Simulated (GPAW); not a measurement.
# TePtSe (model structure): what the settings do to the optical spectrum, part 2 of 2

Aim: to see which settings the spectrum of TePtSe (model structure) depends on. The cell was made here by substitution or stacking, whether or not such a phase is known. The cell given below was relaxed beforehand with the unnamed code.

GPAW 26.7.0; DFT, LDA, plane-wave PAW (GPAW data sets), scalar-relativistic, RPA, optical limit.

So far. Step 5 (Tetrahedron sum): The static polarisability goes from 8.72 to 8.30 Å. Step 6 (Scissors of 1 eV): The static polarisability goes from 8.72 to 6.16 Å.

### Step 7. Coarser mesh, 12×12×1

The spectrum is a sum over the zone, so the mesh is the first thing to converge.

This step: DFT, LDA, plane-wave PAW (GPAW data sets), scalar-relativistic, bands at fixed density (GPAW 26.7.0).

The input, nscf.py:

```python
from ase.dft.bandgap import bandgap
from gpaw import GPAW, FermiDirac

calc = GPAW('gs.gpw').fixed_density(kpts={'size': (12, 12, 1), 'gamma': True}, nbands=39, convergence={'bands': 33},
                                    occupations=FermiDirac(0.001), txt='nscf.txt')
print('gap (eV)', bandgap(calc, output=None)[0])
print('direct gap (eV)', bandgap(calc, direct=True, output=None)[0])
calc.write('full.gpw', mode='all')
```

Started as:

```bash
OMP_NUM_THREADS=1 python nscf.py
```

Numbers of over 12 decimals in the logs are rounded to 6 here.

Output:

```text
Diagonalizing LCAO Hamiltonian
Converting LCAO to pw mode
convergence criteria:
- Maximum integral of absolute [eigenst]ate change: 4e-08 eV^2 / valence electron
maximum number of iterations: 150

SCF iterations
|iter     |      energy | eigst |  dens |
|iter:   1||             | +2.99 |       |
|iter:   2||             | +1.38 |       |
|iter:   3||             | +0.34 |       |
[...]
|iter:  13||             | -6.92 |       |
|iter:  14||             | -7.38 |       |
|iter:  15||             | -7.76c|       |
SCF steps: 15
  __  _  _
 | _ |_)|_||  |
 |__||  | ||/\| - 26.7.0

Versions:
  Python: 3.12.14
  ASE:    3.29.0
  Numpy:  2.5.5
  Scipy:  1.18.1
  Libxc:  7.0.0

Input parameters:
  mode=PW(ecut=450.000000),
  convergence={'bands': 33},
  gpts=array([20, 20, 96]),
  kpts=MonkhorstPack(size=(12, 12, 1), gamma=True),
  maxiter=150,
  nbands=39,
  occupations=Occupations(name='fermi-dirac', width=0.001, fixmagmom=False),
  parallel={},
  xc=XC(name='LDA')

--- standard output ---
gap (eV) 0.977490
direct gap (eV) 1.356748
```

Numbers from this step:

| Quantity | Value |
| --- | --- |
| gap on the k-mesh | 0.9775 eV |
| direct gap on the mesh | 1.357 eV |

Against step 2 (now k-mesh 12×12×1), the direct gap on the mesh goes from 1.22 eV to 1.36 eV.

### Step 8. Dielectric function on the coarser mesh, 12×12×1

A change of the response mesh tests the sum over the zone.

This step: DFT, LDA, plane-wave PAW (GPAW data sets), scalar-relativistic, RPA, optical limit (GPAW 26.7.0).

The input, df.py:

```python
from gpaw.response.df import DielectricFunction

df = DielectricFunction('full.gpw', frequencies={'type': 'nonlinear', 'domega0': 0.03, 'omega2': 8},
                        ecut=80,
                        eta=0.1,
                        nbands=33,
                        truncation='2D',
                        txt='df.txt')
for direction in ['x']:
    df.get_polarizability(xc='RPA', direction=direction, filename=f'df_{direction}.csv')
```

Started as:

```bash
OMP_NUM_THREADS=1 python df.py
```

Output:

```text
Using integrator: PointIntegrator
NonLinearFrequencyDescriptor(from 0.000 to 66.562 eV, 500 points)
Nonperiodic BCs:  [False False  True]
Using integrator: PointIntegrator
NonLinearFrequencyDescriptor(from 0.000 to 66.562 eV, 500 points)
Nonperiodic BCs:  [False False  True]

Calculating chi0 body with:
    Ground state adapter containing:
    Number of spins: 1
    Number of kpoints: 144
    Number of irreducible kpoints: 19
    Number of completely occupied states: 14
    Number of partially occupied states: 14

    Linear response parametrization:
    q_c: [0.0, 0.0, 0.0]
[...]
Calculating chi0 optical extensions with:
    Ground state adapter containing:
    Number of spins: 1
    Number of kpoints: 144
    Number of irreducible kpoints: 19
    Number of completely occupied states: 14
    Number of partially occupied states: 14

    Linear response parametrization:
    Number of frequency points: 500
    Planewave cutoff: 80.0
    Number of bands: 33
    Number of planewaves: 381
    Broadening (eta): 0.1
Integrating chi0 head and wings.

Symmetries of q_c:
    Direct symmetries (Uq -> q): 6
    Indirect symmetries (TUq -> q): 6
In total 12 allowed symmetries.

19 groups of equivalent kpoints. 86.805556% reduction.

Integral kind: spectral function wings
```

Numbers from this step:

```
static polarisability along x : 8.553 Å
```

The sum runs over mesh points 0.16 Å⁻¹ apart with no interpolation, so peaks are partly noise of the mesh and static values carry its error.

The absorbance of the free sheet has structure finer than the step of the table below, so its rows give means over 0.2 eV, whole bins alone (the curve runs from 0 to 9.55 eV). Peaks (eV: height): base run 1.56: 13.1, 1.84: 11.8, 2.86: 10.8, 5.77: 15.5, 6.66: 15.2; dielectric function on the coarser mesh, 12×12×1 1.70: 14.1, 2.70: 11.3, 3.76: 11.0, 5.87: 18.2, 6.66: 14.5, 9.09: 7.63.

The runs together. The absorbance of the free sheet by photon energy; means over each step:

| photon energy (eV) | base run (%) | dielectric function on the coarser mesh, 12×12×1 (%) |
| --- | --- | --- |
| 0.2 | 0.0137 | 0.0128 |
| 0.4 | 0.0574 | 0.0530 |
| 0.6 | 0.156 | 0.141 |
| 0.8 | 0.386 | 0.336 |
| 1.0 | 1.13 | 0.875 |
| 1.2 | 4.38 | 3.38 |
| 1.4 | 10.2 | 9.79 |
| 1.6 | 11.5 | 12.9 |
| 1.8 | 11.0 | 11.9 |
| 2.0 | 9.59 | 8.07 |
| 2.2 | 8.46 | 8.13 |
| 2.4 | 7.40 | 7.96 |
| 2.6 | 9.85 | 10.0 |
| 2.8 | 10.7 | 10.1 |
| 3.0 | 9.51 | 10.3 |
| 3.2 | 8.83 | 8.77 |
| 3.4 | 8.34 | 7.43 |
| 3.6 | 8.67 | 8.93 |
| 3.8 | 8.94 | 9.66 |
| 4.0 | 7.62 | 6.98 |
| 4.2 | 6.66 | 6.71 |
| 4.4 | 6.45 | 6.58 |
| 4.6 | 5.82 | 5.50 |
| 4.8 | 6.72 | 7.21 |
| 5.0 | 9.17 | 8.78 |
| 5.2 | 10.4 | 11.3 |
| 5.4 | 11.4 | 10.7 |
| 5.6 | 13.8 | 12.4 |
| 5.8 | 15.0 | 16.0 |
| 6.0 | 14.1 | 15.1 |
| 6.2 | 13.5 | 12.7 |
| 6.4 | 12.6 | 12.5 |
| 6.6 | 14.3 | 13.7 |
| 6.8 | 13.2 | 13.1 |
| 7.0 | 9.79 | 10.7 |
| 7.2 | 8.78 | 8.41 |
| 7.4 | 7.96 | 7.44 |
| 7.6 | 6.62 | 7.31 |
| 7.8 | 6.51 | 6.23 |
| 8.0 | 5.51 | 5.62 |
| 8.2 | 5.24 | 5.54 |
| 8.4 | 5.02 | 4.53 |
| 8.6 | 4.83 | 4.78 |
| 8.8 | 5.40 | 5.19 |
| 9.0 | 6.38 | 6.68 |
| 9.2 | 6.71 | 7.17 |
| 9.4 | 6.99 | 6.74 |

The static polarisability goes from 8.72 to 8.55 Å.

### Step 9. Runs side by side

Missteps, static runs and runs along another axis are left out of this table.

The runs compared:

| no. | run | static polarisability along x (Å) |
| --- | --- | --- |
| 1 | dielectric function, RPA | 8.723 |
| 2 | tetrahedron sum | 8.297 |
| 3 | scissors of 1 eV | 6.155 |
| 4 | dielectric function on the coarser mesh, 12×12×1 | 8.553 |

### Step 10. What came out

```json
{
  "static polarisability along x": "8.72 Å"
}
```

In words: The static polarisability moves most in “scissors of 1 eV” (-29 %), “tetrahedron sum” (-5 %) and “dielectric function on the coarser mesh, 12×12×1” (-2 %). On the mesh the gap is 0.97 eV and the least direct gap 1.22 eV, so on this mesh the band edges lie at different points. Across the runs of step 9 the static polarisability along x runs from 6.16 Å (scissors of 1 eV) to 8.72 Å (dielectric function, RPA). Excitons and phonon-assisted transitions are missing; LDA gaps are as a rule too small, which pulls the onset down and the polarisability up. Spin-orbit coupling is left out although heavy atoms are present. The curves end at 10 eV, about where the summed bands run out. GPAW gives the polarisability directly, with the Coulomb interaction cut off across the sheet. In this version of GPAW the matrix elements of the optical limit are incomplete, which can lower ε − 1 by up to a tenth where first-row anions or d states rule, and shift it by more in d metals. In the base run the sum runs over mesh points 0.11 Å⁻¹ apart with no interpolation, so peaks are partly noise of the mesh; over so small a direct gap single mesh points weigh heavily, so ε∞, n and their changes from run to run can be far off. Besides steps told in other documents, this task had 1 run with a known fault of program or setting; those not told in a step above aren't shown.

[Machine, clock and banner lines and Python warnings are left out of the logs.]

[Logs are printed without paths, hosts, clocks, repeated set-up lines and the standing remarks that a program may print on its own settings, such as how far it seeks lower states.]

[Hosts, paths, dates, database ids (printed as entryN), source tags and the programs' standing remarks are cut or masked in the printed files.]
